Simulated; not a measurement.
## La_Sr in SrO (Fm-3m), charge −1

Aim: the structure, spin and electronic states of La_Sr in SrO (Fm-3m) with charge −1. The model is a cell of 54 host atoms with 1 Sr taken out and 1 La put in.

Calculated with an electronic-structure code; plane-wave PAW DFT, r2SCAN; relaxation and single points of a defect supercell at fixed charge in a uniform background.

### 1. Set-up

The cell holds 54 atoms: 26 Sr, 27 O and 1 La. Cell: a = 10.947 Å, b = 10.947 Å, c = 10.947 Å, α = 60.0°, β = 60.0°, γ = 60.0°. It derives from SrO (space group Fm-3m). Nearest the centre at fractional (0.500, 0.500, 0.500): La27 at 0.00 Å, O30 at 2.58 Å, O36 at 2.58 Å, O52 at 2.58 Å, O48 at 2.58 Å, O46 at 2.58 Å, O34 at 2.58 Å, Sr11 at 3.65 Å. The cell carries charge −1.

The host's dielectric constants go in as inputs: 3.86 for the electrons alone, 21.43 with the ions, computed on the host (DFPT, PBEsol, on the r2SCAN cell), and a cell off the functional's own equilibrium shifts the ionic part.

The cell's shortest repeat is 10.9 Å.

### 2. Relaxation, r2SCAN

Each atom starts 0.05 Å or so off its site in a random direction: a symmetric start keeps its symmetry, and would miss off-centre moves and Jahn–Teller distortions. Forces are taken at one point at (¼, ¼, ¼). The cell holds 1 electron more than the neutral one, with a uniform background that keeps it neutral on the whole.

The input, qm1.relax/input.yaml:

```yaml
crystal:
  lattice:
    - [0.0, 7.74040792, 7.74040792]
    - [7.74040792, 0.0, 7.74040792]
    - [7.74040792, 7.74040792, 0.0]
  atoms:
    - { symbol: Sr, position: [0.16666667, 0.16666667, 0.16666667] }
    - { symbol: O, position: [0.0, 0.0, 0.0] }
    - { symbol: Sr, position: [0.16666667, 0.16666667, 0.5] }
    - { symbol: O, position: [0.0, 0.0, 0.33333333] }
    - { symbol: Sr, position: [0.16666667, 0.16666667, 0.83333333] }
    - { symbol: O, position: [0.0, 0.0, 0.66666667] }
    - { symbol: Sr, position: [0.16666667, 0.5, 0.16666667] }
    - { symbol: O, position: [0.0, 0.33333333, 0.0] }
    - { symbol: Sr, position: [0.16666667, 0.5, 0.5] }
    - { symbol: O, position: [0.0, 0.33333333, 0.33333333] }
    - { symbol: Sr, position: [0.16666667, 0.5, 0.83333333] }
    - { symbol: O, position: [0.0, 0.33333333, 0.66666667] }
    - { symbol: Sr, position: [0.16666667, 0.83333333, 0.16666667] }
    - { symbol: O, position: [0.0, 0.66666667, 0.0] }
    - { symbol: Sr, position: [0.16666667, 0.83333333, 0.5] }
    - { symbol: O, position: [0.0, 0.66666667, 0.33333333] }
    - { symbol: Sr, position: [0.16666667, 0.83333333, 0.83333333] }
    - { symbol: O, position: [0.0, 0.66666667, 0.66666667] }
    - { symbol: Sr, position: [0.5, 0.16666667, 0.16666667] }
    - { symbol: O, position: [0.33333333, 0.0, 0.0] }
    - { symbol: Sr, position: [0.5, 0.16666667, 0.5] }
    - { symbol: O, position: [0.33333333, 0.0, 0.33333333] }
    - { symbol: Sr, position: [0.5, 0.16666667, 0.83333333] }
    - { symbol: O, position: [0.33333333, 0.0, 0.66666667] }
    - { symbol: Sr, position: [0.5, 0.5, 0.16666667] }
    - { symbol: O, position: [0.33333333, 0.33333333, 0.0] }
    - { symbol: La, position: [0.5, 0.5, 0.5] }
    - { symbol: O, position: [0.33333333, 0.33333333, 0.33333333] }
    - { symbol: Sr, position: [0.5, 0.5, 0.83333333] }
    - { symbol: O, position: [0.33333333, 0.33333333, 0.66666667] }
    - { symbol: Sr, position: [0.5, 0.83333333, 0.16666667] }
    - { symbol: O, position: [0.33333333, 0.66666667, 0.0] }
    - { symbol: Sr, position: [0.5, 0.83333333, 0.5] }
    - { symbol: O, position: [0.33333333, 0.66666667, 0.33333333] }
    - { symbol: Sr, position: [0.5, 0.83333333, 0.83333333] }
    - { symbol: O, position: [0.33333333, 0.66666667, 0.66666667] }
    - { symbol: Sr, position: [0.83333333, 0.16666667, 0.16666667] }
    - { symbol: O, position: [0.66666667, 0.0, 0.0] }
    - { symbol: Sr, position: [0.83333333, 0.16666667, 0.5] }
    - { symbol: O, position: [0.66666667, 0.0, 0.33333333] }
    - { symbol: Sr, position: [0.83333333, 0.16666667, 0.83333333] }
    - { symbol: O, position: [0.66666667, 0.0, 0.66666667] }
    - { symbol: Sr, position: [0.83333333, 0.5, 0.16666667] }
    - { symbol: O, position: [0.66666667, 0.33333333, 0.0] }
    - { symbol: Sr, position: [0.83333333, 0.5, 0.5] }
    - { symbol: O, position: [0.66666667, 0.33333333, 0.33333333] }
    - { symbol: Sr, position: [0.83333333, 0.5, 0.83333333] }
    - { symbol: O, position: [0.66666667, 0.33333333, 0.66666667] }
    - { symbol: Sr, position: [0.83333333, 0.83333333, 0.16666667] }
    - { symbol: O, position: [0.66666667, 0.66666667, 0.0] }
    - { symbol: Sr, position: [0.83333333, 0.83333333, 0.5] }
    - { symbol: O, position: [0.66666667, 0.66666667, 0.33333333] }
    - { symbol: Sr, position: [0.83333333, 0.83333333, 0.83333333] }
    - { symbol: O, position: [0.66666667, 0.66666667, 0.66666667] }
  host:
    repeats: [3, 3, 3]
    atoms:
      - { symbol: Sr, position: [0.5, 0.5, 0.5] }
      - { symbol: O, position: [0.0, 0.0, 0.0] }
total_charge: -1
basis:
  ecutwfc: 500
  xc_grid: 2
hamiltonian:
  xc: r2scan
  pseudopotentials: { kind: paw, paw: { folder: soft_1 } }
kpoints:
  mp_grid: { grid: [1, 1, 1], shift: [0.25, 0.25, 0.25] }
scf:
  occupations: { method: fixed }
  max_iter: 80
output:
  forces: true
  charged_corrections:
    epsilon: 3.86
    static_epsilon: 21.43
    defect_position: [0.5, 0.5, 0.5]
relax:
  f_tol: 0.02
  max_steps: 80
  random_displacement: { amplitude: 0.05, seed: 3219 }
checkpoint:
  write: "../qm1.relax.run"
  compress: false
  write_wavefunctions: true
  write_every: 100000
```

On the command line:

```
> dft run input.yaml --threads 8 --pin off --max-ram 15073MiB --backend cpu --events-out ev --progress --plain --runs-dir out
```

Numbers of over 12 decimals in the logs are rounded to 6 here.

The log of the run:

```text
[... repeated set-up lines and file paths are left out, and long positions are rounded to six places ...]
Engine: dft, aarch64-unknown-linux-gnu
Pseudopotentials: kind: paw
Pseudopotential: Sr, paw, valence charge 10, recommended cutoff 500 eV (meta_gga), soft_1/Sr.paw
Pseudopotential: O, paw, valence charge 6, recommended cutoff 500 eV (meta_gga), soft_1/O.paw
Pseudopotential: La, paw, valence charge 11, recommended cutoff 500 eV (meta_gga), soft_1/La.paw
Functional definition: r2SCAN
  parameter k0 = 0.174
  parameter k1 = 0.065
  parameter a1 = 4.9479
  exchange = r2scan_x(k0 = k0, k1 = k1, a1 = a1)
  correlation = r2scan_c
Crystal: 54 atoms, lattice volume = 927.516 Å³
Basis set: ecut = 500 eV, 23505 PW (Γ), exchange–correlation on 160×160×160 points (8 copies of the dense FFT grid, shifted against one another)
Bands: 271, of which v1, the nominal top of the filled ones, is band 217 counted from 1 (216 counted from 0)
Symmetry: 1 space group operations
k-points: 1
Non-local potential: Sr, projectors of the file, l = 0: 3, l = 1: 2, l = 2: 2
Non-local potential: O, projectors of the file, l = 0: 2, l = 1: 2, l = 2: 1
Non-local potential: La, projectors of the file, l = 0: 3, l = 1: 2, l = 2: 2, l = 3: 3
PAW form: soft (Blöchl's): semilocal exchange-correlation on the pseudo side does not see the compensation charge
PAW frozen core: Sr, regenerated for the run's functional (the file was generated under x = pbe(κ = 0.804, μ = 0.219515), c = pbe(β = 0.066725))
PAW frozen core: O, regenerated for the run's functional (the file was generated under x = pbe(κ = 0.804, μ = 0.219515), c = pbe(β = 0.066725))
PAW frozen core: La, regenerated for the run's functional (the file was generated under x = pbe(κ = 0.804, μ = 0.219515), c = pbe(β = 0.066725))
PAW one-centre angular grid: Sr, 302 points (default); XC on 160 Gauss nodes
PAW one-centre angular grid: O, 302 points (default); XC on 160 Gauss nodes
PAW one-centre angular grid: La, 974 points (default); XC on 160 Gauss nodes
Initial density: superposition of atomic densities (chi_scale 0.1, normalization cell, long waves kept (reshape's long-wave potential 0.04 eV rms))
Initial wavefunctions: pseudopotential atomic-orbital guess
Functional: x = r2scan, c = r2scan; τ floored in thin density (d = 2e-4 eV/Å³)
SCF iter   1: F=—  HF=-114128.718595 eV  |F-HF|=—  |Δ(HF+E_count)|=         —  Δρ=7.91e-2  dr2=4.51e1  dr2_τ=1.86e0  ethr=3.10e-3  ⟨swp⟩=11.0  Hψ=1265  notcnv=0  defer=52
preconditioner: auto → Resta (q_TF=auto, 2.404 Å⁻¹)  ε∞=3.4  [insulator: Δε(μ)=0.043 eV  Ē_g=15.404 eV  n_scr=228 (ndim 8)  ℏωp=23.8 eV  f_vac=0.000  ε∞_Penn≈3.4]
SCF iter   2: F=—  HF=-114127.163949 eV  |F-HF|=—  |Δ(HF+E_count)|=    1.55e0  Δρ=3.06e-2  dr2=1.07e1  dr2_τ=1.63e0  ethr=3.10e-3  ⟨swp⟩=4.0  Hψ=547  notcnv=0  defer=52
SCF iter   3: F=—  HF=-114126.746817 eV  |F-HF|=—  |Δ(HF+E_count)|=   4.17e-1  Δρ=1.56e-2  dr2=2.56e0  dr2_τ=9.94e-2  ethr=2.45e-3  ⟨swp⟩=4.0  Hψ=360  notcnv=0  defer=52
SCF iter   4: F=—  HF=-114127.643273 eV  |F-HF|=—  |Δ(HF+E_count)|=   8.96e-1  Δρ=3.68e-3  dr2=9.78e-2  dr2_τ=1.35e-2  ethr=5.89e-4  ⟨swp⟩=4.0  Hψ=415  notcnv=0  defer=52
SCF iter   5: F=—  HF=-114127.667731 eV  |F-HF|=—  |Δ(HF+E_count)|=   2.45e-2  Δρ=2.45e-3  dr2=5.08e-2  dr2_τ=5.02e-3  ethr=2.25e-5  ⟨swp⟩=6.0  Hψ=417  notcnv=0  defer=52
SCF iter   6: F=—  HF=-114127.660334 eV  |F-HF|=—  |Δ(HF+E_count)|=   7.40e-3  Δρ=4.96e-4  dr2=1.47e-3  dr2_τ=2.28e-4  ethr=1.17e-5  ⟨swp⟩=4.0  Hψ=411  notcnv=0  defer=52
SCF iter   7: F=—  HF=-114127.663084 eV  |F-HF|=—  |Δ(HF+E_count)|=   2.75e-3  Δρ=1.71e-4  dr2=3.02e-4  dr2_τ=2.26e-5  ethr=3.39e-7  ⟨swp⟩=6.0  Hψ=468  notcnv=0  defer=52
SCF iter   8: F=—  HF=-114127.663078 eV  |F-HF|=—  |Δ(HF+E_count)|=   5.91e-6  Δρ=7.19e-5  dr2=6.13e-5  dr2_τ=4.26e-6  ethr=6.95e-8  ⟨swp⟩=2.0  Hψ=412  notcnv=0  defer=52
SCF iter   9: F=—  HF=-114127.663083 eV  |F-HF|=—  |Δ(HF+E_count)|=   5.76e-6  Δρ=3.34e-5  dr2=1.46e-5  dr2_τ=4.03e-7  ethr=1.41e-8  ⟨swp⟩=3.0  Hψ=299  notcnv=0  defer=52
SCF iter  10: F=-114127.663083 eV  HF=-114127.663084 eV  |F-HF|=1.07e-6  |Δ(HF+E_count)|=   1.08e-6  Δρ=1.54e-5  dr2=3.17e-6  dr2_τ=1.31e-7  ethr=2.30e-9  ⟨swp⟩=9.0  Hψ=905  notcnv=0
SCF 1 converged in 10 iterations: F = -114127.663083 eV  dr2 = 3.17e-6
  greatest PAW one-centre occupation: 0.989 electrons in one spin orbital (limit 2), on the Sr atom at site 18 (counted from 0), in its partial waves of l = 0
relax step   1: F+E_penalty+E_count = -114127.66308343 eV  Δ(F+E_penalty+E_count) = +0.000e0 eV  max|allowed force component| = 6.829e-1 eV/Å  Δτ_max = 0.0000 Å  (10 SCF iters, dr2 threshold 1.00e-5 eV, accepted)
[... the SCF cycles and remarks between the steps are left out from here to the last step ...]
relax step   2: F+E_penalty+E_count = -114127.29720997 eV  Δ(F+E_penalty+E_count) = +3.659e-1 eV  max|allowed force component| = 1.040e0 eV/Å  Δτ_max = 0.1948 Å  (8 SCF iters, dr2 threshold 2.91e-5 eV, rejected (line search))
relax step   3: F+E_penalty+E_count = -114128.16604867 eV  Δ(F+E_penalty+E_count) = -5.030e-1 eV  max|allowed force component| = 2.437e-1 eV/Å  Δτ_max = 0.0951 Å  (9 SCF iters, accepted)
relax step   4: F+E_penalty+E_count = -114128.20634140 eV  Δ(F+E_penalty+E_count) = -4.029e-2 eV  max|allowed force component| = 2.972e-1 eV/Å  Δτ_max = 0.0725 Å  (6 SCF iters, dr2 threshold 3.71e-6 eV, accepted)
relax step   5: F+E_penalty+E_count = -114128.21221100 eV  Δ(F+E_penalty+E_count) = -5.870e-3 eV  max|allowed force component| = 1.580e-1 eV/Å  Δτ_max = 0.0449 Å  (6 SCF iters, dr2 threshold 1.12e-5 eV, accepted)
relax step   6: F+E_penalty+E_count = -114128.22622678 eV  Δ(F+E_penalty+E_count) = -1.402e-2 eV  max|allowed force component| = 2.936e-2 eV/Å  Δτ_max = 0.0170 Å  (5 SCF iters, dr2 threshold 7.06e-6 eV, accepted)
relax step   7: F+E_penalty+E_count = -114128.22740908 eV  Δ(F+E_penalty+E_count) = -1.182e-3 eV  max|allowed force component| = 2.401e-2 eV/Å  Δτ_max = 0.0038 Å  (6 SCF iters, accepted)
relax step   8: F+E_penalty+E_count = -114128.22845329 eV  Δ(F+E_penalty+E_count) = -1.044e-3 eV  max|allowed force component| = 5.547e-2 eV/Å  Δτ_max = 0.0191 Å  (8 SCF iters, accepted)
relax step   9: F+E_penalty+E_count = -114128.22997498 eV  Δ(F+E_penalty+E_count) = -1.522e-3 eV  max|allowed force component| = 2.314e-2 eV/Å  Δτ_max = 0.0064 Å  (5 SCF iters, dr2 threshold 2.06e-6 eV, accepted)
relax step  10: F+E_penalty+E_count = -114128.23067098 eV  Δ(F+E_penalty+E_count) = -6.960e-4 eV  max|allowed force component| = 1.656e-2 eV/Å  Δτ_max = 0.0043 Å  (6 SCF iters, accepted)
relax step  11: F+E_penalty+E_count = -114128.23110969 eV  Δ(F+E_penalty+E_count) = -4.387e-4 eV  max|allowed force component| = 2.237e-2 eV/Å  Δτ_max = 0.0120 Å  (8 SCF iters, accepted)
SCF iter   1: F=—  HF=-114128.229316 eV  |F-HF|=—  |Δ(HF+E_count)|=         —  Δρ=3.69e-4  dr2=2.03e-3  dr2_τ=5.73e-3  ethr=6.21e-6  ⟨swp⟩=6.0  Hψ=461  notcnv=0  defer=52
SCF iter   2: F=—  HF=-114128.229685 eV  |F-HF|=—  |Δ(HF+E_count)|=   3.68e-4  Δρ=1.59e-4  dr2=2.92e-4  dr2_τ=2.10e-5  ethr=4.69e-7  ⟨swp⟩=2.0  Hψ=432  notcnv=0  defer=52
SCF iter   3: F=—  HF=-114128.229678 eV  |F-HF|=—  |Δ(HF+E_count)|=   6.16e-6  Δρ=7.82e-5  dr2=6.24e-5  dr2_τ=7.88e-6  ethr=6.74e-8  ⟨swp⟩=2.0  Hψ=415  notcnv=0  defer=51
SCF iter   4: F=—  HF=-114128.231414 eV  |F-HF|=—  |Δ(HF+E_count)|=   1.74e-3  Δρ=2.31e-5  dr2=5.42e-6  dr2_τ=4.14e-7  ethr=1.44e-8  ⟨swp⟩=2.0  Hψ=415  notcnv=0  defer=45
SCF iter   5: F=—  HF=-114128.231414 eV  |F-HF|=—  |Δ(HF+E_count)|=   9.48e-7  Δρ=5.57e-6  dr2=3.00e-7  dr2_τ=3.83e-8  ethr=1.25e-9  ⟨swp⟩=2.0  Hψ=416  notcnv=0  defer=45
SCF iter   6: F=-114128.231415 eV  HF=-114128.231415 eV  |F-HF|=2.20e-8  |Δ(HF+E_count)|=   6.15e-8  Δρ=2.64e-6  dr2=4.90e-8  dr2_τ=5.51e-9  ethr=2.30e-11  ⟨swp⟩=6.0  Hψ=1007  notcnv=0
SCF 12 converged in 6 iterations: F = -114128.231415 eV  dr2 = 4.90e-8
relax step  12: F+E_penalty+E_count = -114128.23141451 eV  Δ(F+E_penalty+E_count) = -3.048e-4 eV  max|allowed force component| = 5.123e-3 eV/Å  Δτ_max = 0.0041 Å  (6 SCF iters, accepted)
NSCF: frozen V_eff on 1 k-points
the band table was solved once a step of the walk had ended and its energy, with any forces and stress, was formed, with the checks that follow a solve (1400 applications of the Hamiltonian). They found nothing against the state; [...]
iter 1 solved again at ethr=1.13e-11 eV; its pass at ethr=3.10e-3 eV (dr2=4.90e-8 eV) is discarded
SCF iter   1: F=—  HF=-114128.231415 eV  |F-HF|=—  |Δ(HF+E_count)|=         —  Δρ=2.64e-6  dr2=4.90e-8  dr2_τ=5.51e-9  ethr=1.13e-11  ⟨swp⟩=1.0  Hψ=753  notcnv=0
SCF iter   2: F=-114128.231415 eV  HF=-114128.231415 eV  |F-HF|=5.82e-10  |Δ(HF+E_count)|=  6.26e-10  Δρ=1.14e-6  dr2=8.14e-9  dr2_τ=1.80e-9  ethr=1.13e-11  ⟨swp⟩=4.0  Hψ=764  notcnv=0
SCF 13 converged in 2 iterations: F = -114128.231415 eV  dr2 = 8.14e-9
NSCF: frozen V_eff on 1 k-points
the band table was solved once a step of the walk had ended and its energy, with any forces and stress, was formed, with the checks that follow a solve (931 applications of the Hamiltonian). They found nothing against the state; [...]
SCF converged after 2 iterations
Free energy (F): -114128.231415 eV
Harris-Foulkes:  -114128.231415 eV  (|F-HF|=5.82e-10)
Internal energy: -114128.231415 eV  (E = F + TS)
E sigma→0 (E₀):  -114128.231415 eV
Fermi energy:    11.729721 eV
--- Per-component energies (eV) ---
  E_band       = -1842.543619
  E_kinetic    = 10922.079768
  E_local      = -23575.279013  (includes V_loc(G=0)·N_el)
  E_nonlocal   = 7525.079547
  E_hartree    = 6355.556675
  E_xc         = -6407.062260
  E_vxc        = -7445.794330  (∫ρ·V_xc dr)
  E_paw        = -80386.622398  (= ΣΔE_a)
  E_vpaw       = -2405.681038  (= ΣTr[D̂ρ^β])
  E_aug_tail   = 0.007488  (compensation charges beyond the density's cutoff)
  E_vtau       = 425.930971  (kinetic-family band-sum trace: ∫τ·v_τ [+ j·A + Jᵃ·Aᵃ] dr)
  E_ewald      = -28557.400093
  E_core_change = -4.591129  (= ΣΔE_core)
  E_smearing   = -0.000000  (= −TS)
  E_closure    = 0.000000  (closes the sum)
  E_deformation_potential = -18.745382  (in the stress; not in F)
  Σ components = -114128.231415   (vs F -114128.231415, Δ=0.00e0)
--- Forces (eV/Å), atoms counted from 1 ---
  atom   1  Sr     0.00131097    -0.00354706     0.00211074
  atom   2  O     -0.00082407     0.00185940    -0.00062368
  [... 6 atoms left out ...]
  atom   9  Sr    -0.00036227    -0.00396182     0.00007053
  [... 1 atom left out ...]
  atom  11  Sr     0.00023347     0.00153394    -0.00233882
  [... 3 atoms left out ...]
  atom  15  Sr     0.00000783    -0.00032671     0.00094524
  [... 11 atoms left out ...]
  atom  27  La     0.00170359     0.00163989     0.00511045
  [... 2 atoms left out ...]
  atom  30  O     -0.00100537     0.00040662    -0.00055650
  [... 3 atoms left out ...]
  atom  34  O      0.00010673     0.00087672    -0.00115070
  [... 1 atom left out ...]
  atom  36  O     -0.00276724     0.00030974    -0.00137606
  [... 9 atoms left out ...]
  atom  46  O      0.00125278     0.00060308    -0.00134334
  [... 1 atom left out ...]
  atom  48  O     -0.00050180    -0.00333667    -0.00082982
  [... 3 atoms left out ...]
  atom  52  O     -0.00041777    -0.00011297    -0.00078124
  [... 2 atoms left out ...]
  max |Σ_I F_I| component: 4.96e-4 eV/Å
--- Charged-cell corrections in eV (Makov–Payne, q = -1.000 e, ε = 21.430) ---
  F (periodic)     = -114128.231415  (uncorrected; the corrections below are reported, never added to it)
  E_corr1          = +0.099502  (monopole, q²α_M/2εL)
  F Makov-Payne    = -114128.131912  (F + E_corr1; no measured alignment; for a localised charge, not one spread in a band: unchecked)
  no potential alignment in this run, which stands beside a crystal: run the host's input off dft write-host-input, and read the two finished runs by dft place-levels (neither reads a slab, a wire or a sheet, whose cell leaves a vacuum)
--- Band table (eV) ---
  k-point 0: bands = ["-25.7127", "-25.6652", "-25.6602", "-25.6486", [... 263 left out ...] "15.1338", "15.1548", "15.5111", "15.5172"]
--- Relaxed structure (12 steps of the walk, 11 accepted, 0 SCFs on fresh bases) ---
  F+E_penalty+E_count = -114128.23141451 eV   max|allowed force component| = 5.123e-3 eV/Å
  atoms:
    - { symbol: Sr, position: [0.167322, 0.166018, 0.166790] }
    - { symbol: O, position: [0.000223, 0.000188, -0.000269] }
    [... 6 atoms left out ...]
    - { symbol: Sr, position: [0.165242, 0.500302, 0.499328] }
    [... 1 atom left out ...]
    - { symbol: Sr, position: [0.164312, 0.500052, 0.835816] }
    [... 3 atoms left out ...]
    - { symbol: Sr, position: [0.167739, 0.835030, 0.498116] }
    [... 11 atoms left out ...]
    - { symbol: La, position: [0.500440, 0.499718, 0.499921] }
    [... 2 atoms left out ...]
    - { symbol: O, position: [0.335376, 0.340385, 0.662303] }
    [... 3 atoms left out ...]
    - { symbol: O, position: [0.338289, 0.659549, 0.337722] }
    [... 1 atom left out ...]
    - { symbol: O, position: [0.337795, 0.659891, 0.664526] }
    [... 9 atoms left out ...]
    - { symbol: O, position: [0.662885, 0.340324, 0.334797] }
    [... 1 atom left out ...]
    - { symbol: O, position: [0.662596, 0.340416, 0.662036] }
    [... 3 atoms left out ...]
    - { symbol: O, position: [0.665019, 0.659811, 0.337328] }
    [... 2 atoms left out ...]
```

Run time: 2.3 min. Hardware: 8 threads of Arm Neoverse V1, shared host; peak memory 2.4 GiB; 17 min of CPU time.

Relaxation path:

```csv
step,energy less that of the first step (eV),largest force component (eV/Å)
1,0.0000,0.6829
2,0.3659,1.0401
3,-0.5030,0.2437
4,-0.5433,0.2972
5,-0.5491,0.1580
6,-0.5631,0.0294
7,-0.5643,0.0240
8,-0.5654,0.0555
9,-0.5669,0.0231
10,-0.5676,0.0166
11,-0.5680,0.0224
12,-0.5683,0.0051
```

Relaxation step 2 was tried and not accepted.

The atoms that moved most (Å, from the sites as typed, ahead of the random displacement, the mean shift of all atoms taken out):

```csv
atom,dx,dy,dz,length
O34,-0.020,0.071,-0.019,0.077
O48,0.020,-0.068,0.021,0.074
O30,0.022,-0.019,0.068,0.074
O52,-0.021,0.017,-0.069,0.074
O46,0.067,-0.019,0.022,0.073
O36,-0.068,0.017,-0.021,0.073
Sr43,-0.021,0.000,0.021,0.030
Sr11,0.021,0.000,-0.021,0.029
```

The largest force component ends at 0.0051 eV/Å, within the tolerance of 0.02 eV/Å. The energy fell by 0.57 eV, counted from the randomly displaced start.

Neighbours of La27 at the end:

```csv
atom,distance (Å)
O48,2.510
O34,2.511
O30,2.511
O46,2.512
O52,2.513
O36,2.514
Sr23,3.651
Sr39,3.651
Sr15,3.656
Sr31,3.657
Sr21,3.658
Sr33,3.663
Sr29,3.669
Sr9,3.669
Sr45,3.669
Sr25,3.670
```

(Continued in part 2 of 2.)

[Logs are printed without paths, hosts, clocks, repeated set-up lines and the standing remarks that a program may print on its own settings, such as how far it seeks lower states.]

[Hosts, paths, dates, database ids (printed as entryN), source tags and the programs' standing remarks are cut or masked in the printed files.]

[A defect's name tells the site on which it was built; relaxed atoms can leave that site.]

[For some hosts the program warned that the k-mesh of the response run may be too coarse for force constants and the static dielectric constant; such warnings are not shown here.]
